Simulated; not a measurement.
RbScS2 (R-3m): how ε∞ follows the gap

The empty bands of RbScS2 (R-3m) are shifted up rigidly by Δ, and ε∞ along x is computed for each shift. x, y and z are the Cartesian axes of the input cell.

It takes space group R-3m (No. 166, trigonal). The conventional cell has a = 3.830 Å, b = 3.830 Å, c = 22.656 Å, α = 90.00°, β = 90.00°, γ = 120.00°. Rb on site a is surrounded by 6 S at 3.25 Å. Sc on site b has 6 S at 2.61 Å as nearest neighbours. S on site c is surrounded by 3 Sc at 2.61 Å.

Method: PBE, independent particles, k-mesh 8×8×8 with interpolation inside its cells, Gaussian parameter 0.1 eV.

Launch of the response step: `dft run input.yaml --threads 4 --pin off --max-ram 8192MiB --backend cpu --events-out ev --progress --plain --runs-dir out`. The series took 6.7 min in all, on 4 threads of Intel(R) Xeon(R) Processor @ 2.50GHz (Skylake/Cascade Lake), with other jobs on the host.

```tsv
Δ (eV)	ε∞ along x
0.00	6.668
0.40	?
0.80	5.864
1.20	5.553
1.60	5.285
2.00	5.050
```

With one effective transition at E₀ and fixed dipole strength, ε∞ − 1 = A/(E₀ + Δ), so 1/(ε∞ − 1) is linear in Δ.

Working, on the rows shown:

| x = Δ (eV) | y = 1/(ε∞ − 1) |
| --- | --- |
| 0 | 0.176429 |
| 0.8 | 0.205592 |
| 1.2 | 0.219635 |
| 1.6 | 0.233372 |
| 2 | 0.246914 |

Means: x̄ = 1.12, ȳ = 0.21639. Σ(x − x̄)(y − ȳ) = 0.08348, Σ(x − x̄)² = 2.368. Slope = 0.08348 / 2.368 = 0.03525; intercept = ȳ − slope · x̄ = 0.1769. Turned back into ε∞ along x, the line misses the rows shown by at most 0.015.

What does the fit predict for the withheld row, and how well does it do?

At x = 0.4 the line gives y = 0.19101, that is 6.235. The run gave 6.229, so the interpolation is off by 0.0065, 0.4 % of the range in the table.

Refitted with all rows, the slope is 0.0352 and the intercept 0.17699. These give E₀ = intercept/slope = 5.0 eV, far above the least direct gap of 2.48 eV: most of the screening comes from transitions well over the edge. Over the first step ε∞ falls by 16 % per eV. Excitons are left out and so are local fields; PBE gaps are as a rule too small. Spin-orbit coupling is left out.

[Logs are printed without paths, hosts, clocks, repeated set-up lines and the standing remarks that a program may print on its own settings, such as how far it seeks lower states.]
